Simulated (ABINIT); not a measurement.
## GeSe (Pnma): a self-consistent loop beyond G0W0, cycle by cycle

Wanted: G0W0 and self-consistent gaps of GeSe (Pnma), with the cost of the cycles.

Method: PBE and many-body steps on it, plane waves, in ABINIT 10.8.3.

This is a report of a sequence of runs, with most program output left out.

The database entry behind the starting cell differs from later determinations by our own check (about 0.3 % short), so it need not match the best structure at ambient conditions.

### Step 1. The starting structure

The structure is orthorhombic, space group Pnma (No. 62). Conventional cell: a = 10.790 Å, b = 3.820 Å, c = 4.380 Å, α = 90.00°, β = 90.00°, γ = 90.00°. Nearest to Ge lie 3 Se at 2.54 to 2.58 Å. Nearest to Se lie 3 Ge at 2.54 to 2.58 Å. Farther neighbours and most contacts between anions are not listed.

As a file:

```cif
data_structure
_symmetry_space_group_name_H-M 'P 1'
_symmetry_Int_Tables_number 1
_cell_length_a 10.7900
_cell_length_b 3.8200
_cell_length_c 4.3800
_cell_angle_alpha 90.000
_cell_angle_beta 90.000
_cell_angle_gamma 90.000
_cell_volume 180.53
loop_
_atom_site_label
_atom_site_type_symbol
_atom_site_fract_x
_atom_site_fract_y
_atom_site_fract_z
_atom_site_occupancy
Ge1 Ge 0.12100 0.75000 0.89400 1
Ge2 Ge 0.62100 0.75000 0.60600 1
Ge3 Ge 0.37900 0.25000 0.39400 1
Ge4 Ge 0.87900 0.25000 0.10600 1
Se5 Se 0.85200 0.75000 0.49700 1
Se6 Se 0.35200 0.75000 0.00300 1
Se7 Se 0.64800 0.25000 0.99700 1
Se8 Se 0.14800 0.25000 0.50300 1
```

The cell and positions come from the Crystallography Open Database and are kept as given unless a step says otherwise.

### Step 2. Empty states on the mesh, 1×4×4 mesh, 225 bands

This step: ABINIT 10.8.3; DFT, PBE, plane waves, norm-conserving pseudopotentials.

The sums over transitions need many empty states on a uniform mesh; this step solves for them.

run.abi reads:

```
acell 3*1.0 Angstrom
rprim 
  10.790000000000 0.000000000000 0.000000000000
  0.000000000000 3.820000000000 0.000000000000
  0.000000000000 0.000000000000 4.380000000000
ntypat 2
znucl 32 34
natom 8
typat 1 1 1 1 2 2 2 2
xred 
  0.121000000000 0.750000000000 0.894000000000
  0.621000000000 0.750000000000 0.606000000000
  0.379000000000 0.250000000000 0.394000000000
  0.879000000000 0.250000000000 0.106000000000
  0.852000000000 0.750000000000 0.497000000000
  0.352000000000 0.750000000000 0.003000000000
  0.648000000000 0.250000000000 0.997000000000
  0.148000000000 0.250000000000 0.503000000000
pp_dirpath "pseudos"
pseudos "Ge.upf, Se.upf"
ecut 56
ngkpt 1 4 4
nshiftk 1
shiftk 0 0 0
kptopt 1
chksymbreak 0
iscf -2
irdden 1
istwfk *1
nband 225
nbdbuf 20
tolwfr 1e-09
nstep 60
prtvol 0
indata_prefix "in"
outdata_prefix "out"
tmpdata_prefix "tmp"
```

Run with:

```console
$ OMP_NUM_THREADS=1 mpirun -n 4 abinit run.abi > log
```

Run time: 9.5 min. Hardware: 4 MPI ranks of AMD EPYC 9R45, shared host; peak memory 1.3 GiB; 38 min of CPU time.

Numbers from this step:

- gap: 0.7380 eV
- k of the valence top: 0, 0, 0
- k of the conduction bottom: 0, 0, 0
- least direct gap: 0.7380 eV
- k points computed: 9
- lowest point of the top converged band, above the valence top: 34.97 eV

On this mesh the gap is 0.738 eV.

The density comes from a self-consistent run that is not shown.

### Step 3. Screening, 1×4×4 mesh, 205 bands, screening to 103.4 eV

The RPA dielectric matrix is built and inverted for each q.

This step: RPA screening on PBE, plane waves, norm-conserving pseudopotentials.

run.abi: that of step 2 with these lines changed.

```diff
@@ -26,10 +26,11 @@
 chksymbreak 0
-iscf -2
-irdden 1
 istwfk *1
-nband 225
-nbdbuf 20
-tolwfr 1e-09
-nstep 60
-prtvol 0
+occopt 1
+irdwfk 1
+optdriver 3
+nband 205
+ecuteps 3.8
+inclvkb 2
+awtr 1
+symchi 1
 indata_prefix "in"
@@ -37 +38,2 @@
 tmpdata_prefix "tmp"
+gwmem 10
```

Wall time 11 min (4 MPI ranks); peak memory 2.9 GiB; 46 min of CPU time.

This step gave:

```yaml
eps_infinity_with_local_fields_on_this_mesh_along_the_program_s_q_direction: 14.06
the_same_without_local_fields: 16.22
plasma_frequency: 37.49 eV
plane_waves_in_the_screening_matrix: 429
```

Local fields lower ε∞ by 13 %. On a Γ-centred mesh this coarse the value itself is usually too large, while a short band sum pulls it down.

### Step 4. G0W0

The self-energy is evaluated for the states that the input lists, and the levels follow from it, in one-shot runs by the linearised quasiparticle equation.

This step: G0W0 on PBE, plane waves, norm-conserving pseudopotentials.

run.abi: that of step 3 with these lines changed.

```diff
@@ -29,8 +29,15 @@
 irdwfk 1
-optdriver 3
+optdriver 4
 nband 205
+gwcalctyp 0
+ecutsigx 56
+symsigma 1
+nkptgw 1
+kptgw 
+  0.0000000000 0.0000000000 0.0000000000
+bdgw 
+  91 94
 ecuteps 3.8
-inclvkb 2
-awtr 1
-symchi 1
+irdscr 1
+ppmodel 1
 indata_prefix "in"
```

Elapsed: 20 s, on 4 MPI ranks; peak memory 1.9 GiB; 78 s of CPU time.

Numbers from this step:

- G0W0 gap on the points computed: 1.057 eV
- starting gap on the mesh: 0.7380 eV
- k of the valence top: 0, 0, 0
- k of the conduction bottom: 0, 0, 0
- Z at the valence top: 0.789
- Z at the conduction bottom: 0.796
- least direct G0W0 gap on the computed points: 1.057 eV

The gap on the mesh goes from 0.74 eV to 1.06 eV, a correction of +0.32 eV.

### Step 5. evGW0, cycle 1

This step: evGW0 on PBE, plane waves, norm-conserving pseudopotentials.

run.abi: that of step 4 with these lines changed.

```diff
@@ -31,10 +31,26 @@
 nband 205
-gwcalctyp 0
+gwcalctyp 10
 ecutsigx 56
 symsigma 1
-nkptgw 1
+nkptgw 9
 kptgw 
   0.0000000000 0.0000000000 0.0000000000
+  0.0000000000 0.2500000000 0.0000000000
+  0.0000000000 0.5000000000 0.0000000000
+  0.0000000000 0.0000000000 0.2500000000
+  0.0000000000 0.2500000000 0.2500000000
+  0.0000000000 0.5000000000 0.2500000000
+  0.0000000000 0.0000000000 0.5000000000
+  0.0000000000 0.2500000000 0.5000000000
+  0.0000000000 0.5000000000 0.5000000000
 bdgw 
-  91 94
+  77 100
+  77 100
+  77 100
+  77 100
+  77 100
+  77 100
+  77 100
+  77 100
+  77 100
 ecuteps 3.8
```

Wall time 15 min (4 MPI ranks); peak memory 2.8 GiB; 58 min of CPU time.

This step gave:

```yaml
quasiparticle_gap_on_the_mesh: 1.137 eV
gap_of_the_density_functional_on_the_mesh: 0.7380 eV
k_of_the_valence_top: 0, 0, 0
k_of_the_conduction_bottom: 0, 0, 0
z_at_the_valence_top: 0.789
z_at_the_conduction_bottom: 0.796
least_direct_quasiparticle_gap_on_the_computed_points: 1.137 eV
```

Against G0W0 in ABINIT (1×4×4 mesh, 205 bands, screening to 103.4 eV, Godby-Needs plasmon pole), the gap moves by +0.080 eV. This first cycle still uses the starting levels; it takes the full correction, at all points of the mesh, and its linearised value is 1.057 eV.

### Step 6. evGW0, cycle 2

The corrected levels of the last cycle go back in.

run.abi: that of step 5 with these lines changed.

```diff
@@ -58,2 +58,3 @@
 ppmodel 1
+irdqps 1
 indata_prefix "in"
```

Wall time 15 min (4 MPI ranks); peak memory 2.8 GiB; 59 min of CPU time.

This step gave:

```
quasiparticle gap on the mesh                         : 1.097 eV
gap of the density functional on the mesh             : 0.7380 eV
k of the valence top                                  : 0, 0, 0
k of the conduction bottom                            : 0, 0, 0
least direct quasiparticle gap on the computed points : 1.097 eV
```

Against the cycle before, the gap moves by −0.040 eV.

### Step 7. evGW0, cycle 3

run.abi is that of step 6.

Elapsed: 14 min, on 4 MPI ranks; peak memory 2.8 GiB; 58 min of CPU time.

Numbers from this step:

```yaml
quasiparticle_gap_on_the_mesh: 1.100 eV
gap_of_the_density_functional_on_the_mesh: 0.7380 eV
k_of_the_valence_top: 0, 0, 0
k_of_the_conduction_bottom: 0, 0, 0
least_direct_quasiparticle_gap_on_the_computed_points: 1.100 eV
```

Against the cycle before, the gap moves by +0.003 eV.

### Step 8. Side by side

Times are wall times on 4 MPI ranks of AMD EPYC 9R45, shared host, good to a factor of about two. A run's time includes the screening step that it read.

```
           run   mesh  bands  screening cutoff (eV)  DFT gap (eV)  gap on the mesh (eV)  direct (eV)  ε∞ used    time
          G0W0  1×4×4    205                  103.4         0.738                 1.057        1.057    14.06  12 min
evGW0, cycle 1  1×4×4    205                  103.4         0.738                 1.137        1.137    14.06  26 min
evGW0, cycle 2  1×4×4    205                  103.4         0.738                 1.097        1.097    14.06  26 min
evGW0, cycle 3  1×4×4    205                  103.4         0.738                 1.100        1.100    14.06  26 min
```

### Step 9. Summary of results

| Property | Result |
| --- | --- |
| G0W0 | 1.057 eV |
| evGW0, cycle 1 | 1.137 eV |
| evGW0, cycle 2 | 1.097 eV |
| evGW0, cycle 3 | 1.100 eV |
| known limits | not at the basis limit; no spin-orbit coupling; coarse k mesh |

In words: Only the bands that the input lists are updated; the others, empty or deep, keep the functional's energies or take a rigid shift. evGW0 ends at 1.10 eV, +0.04 eV from G0W0, after 3 cycles that took 44 min beside the first screening; the last moved the gap by 0.003 eV. The first cycle of evGW0 takes the full correction, without the factor Z, so it overshoots the one-shot value. Bands and cutoff are finite, so the gap is not at the basis limit. The miss can reach some tenths of an eV and take either sign; the mesh is an error of its own. A denser mesh or path gives a starting gap of 0.64 eV: the GW mesh misses a band edge, so its gaps are not the fundamental one. The 1×4×4 mesh is coarse for this cell, which bears on the long-range parts of exchange and screening. The many-body steps are scalar-relativistic: spin-orbit coupling is not in them.

[Paths, hosts, dates, memory and timing lines, banners, echoed tables and standing remarks are left out of the program output.]

[Logs are printed without paths, hosts, clocks, repeated set-up lines and the standing remarks that a program may print on its own settings, such as how far it seeks lower states.]

[Runs of the session that timed out or met a known fault of the program may be left out.]

[Hosts, paths, dates, database ids (printed as entryN), source tags and the programs' standing remarks are cut or masked in the printed files.]

[G0W0 gaps are taken among the corrected bands and points alone; a level outside them can change the order at an edge.]

[Where the unnamed code stands beside ABINIT at settings called matched, ABINIT's density can come from a denser mesh and the files from another edition; pairs whose starting gaps differed by over 0.03 eV were left out, so agreement reads better than it is.]
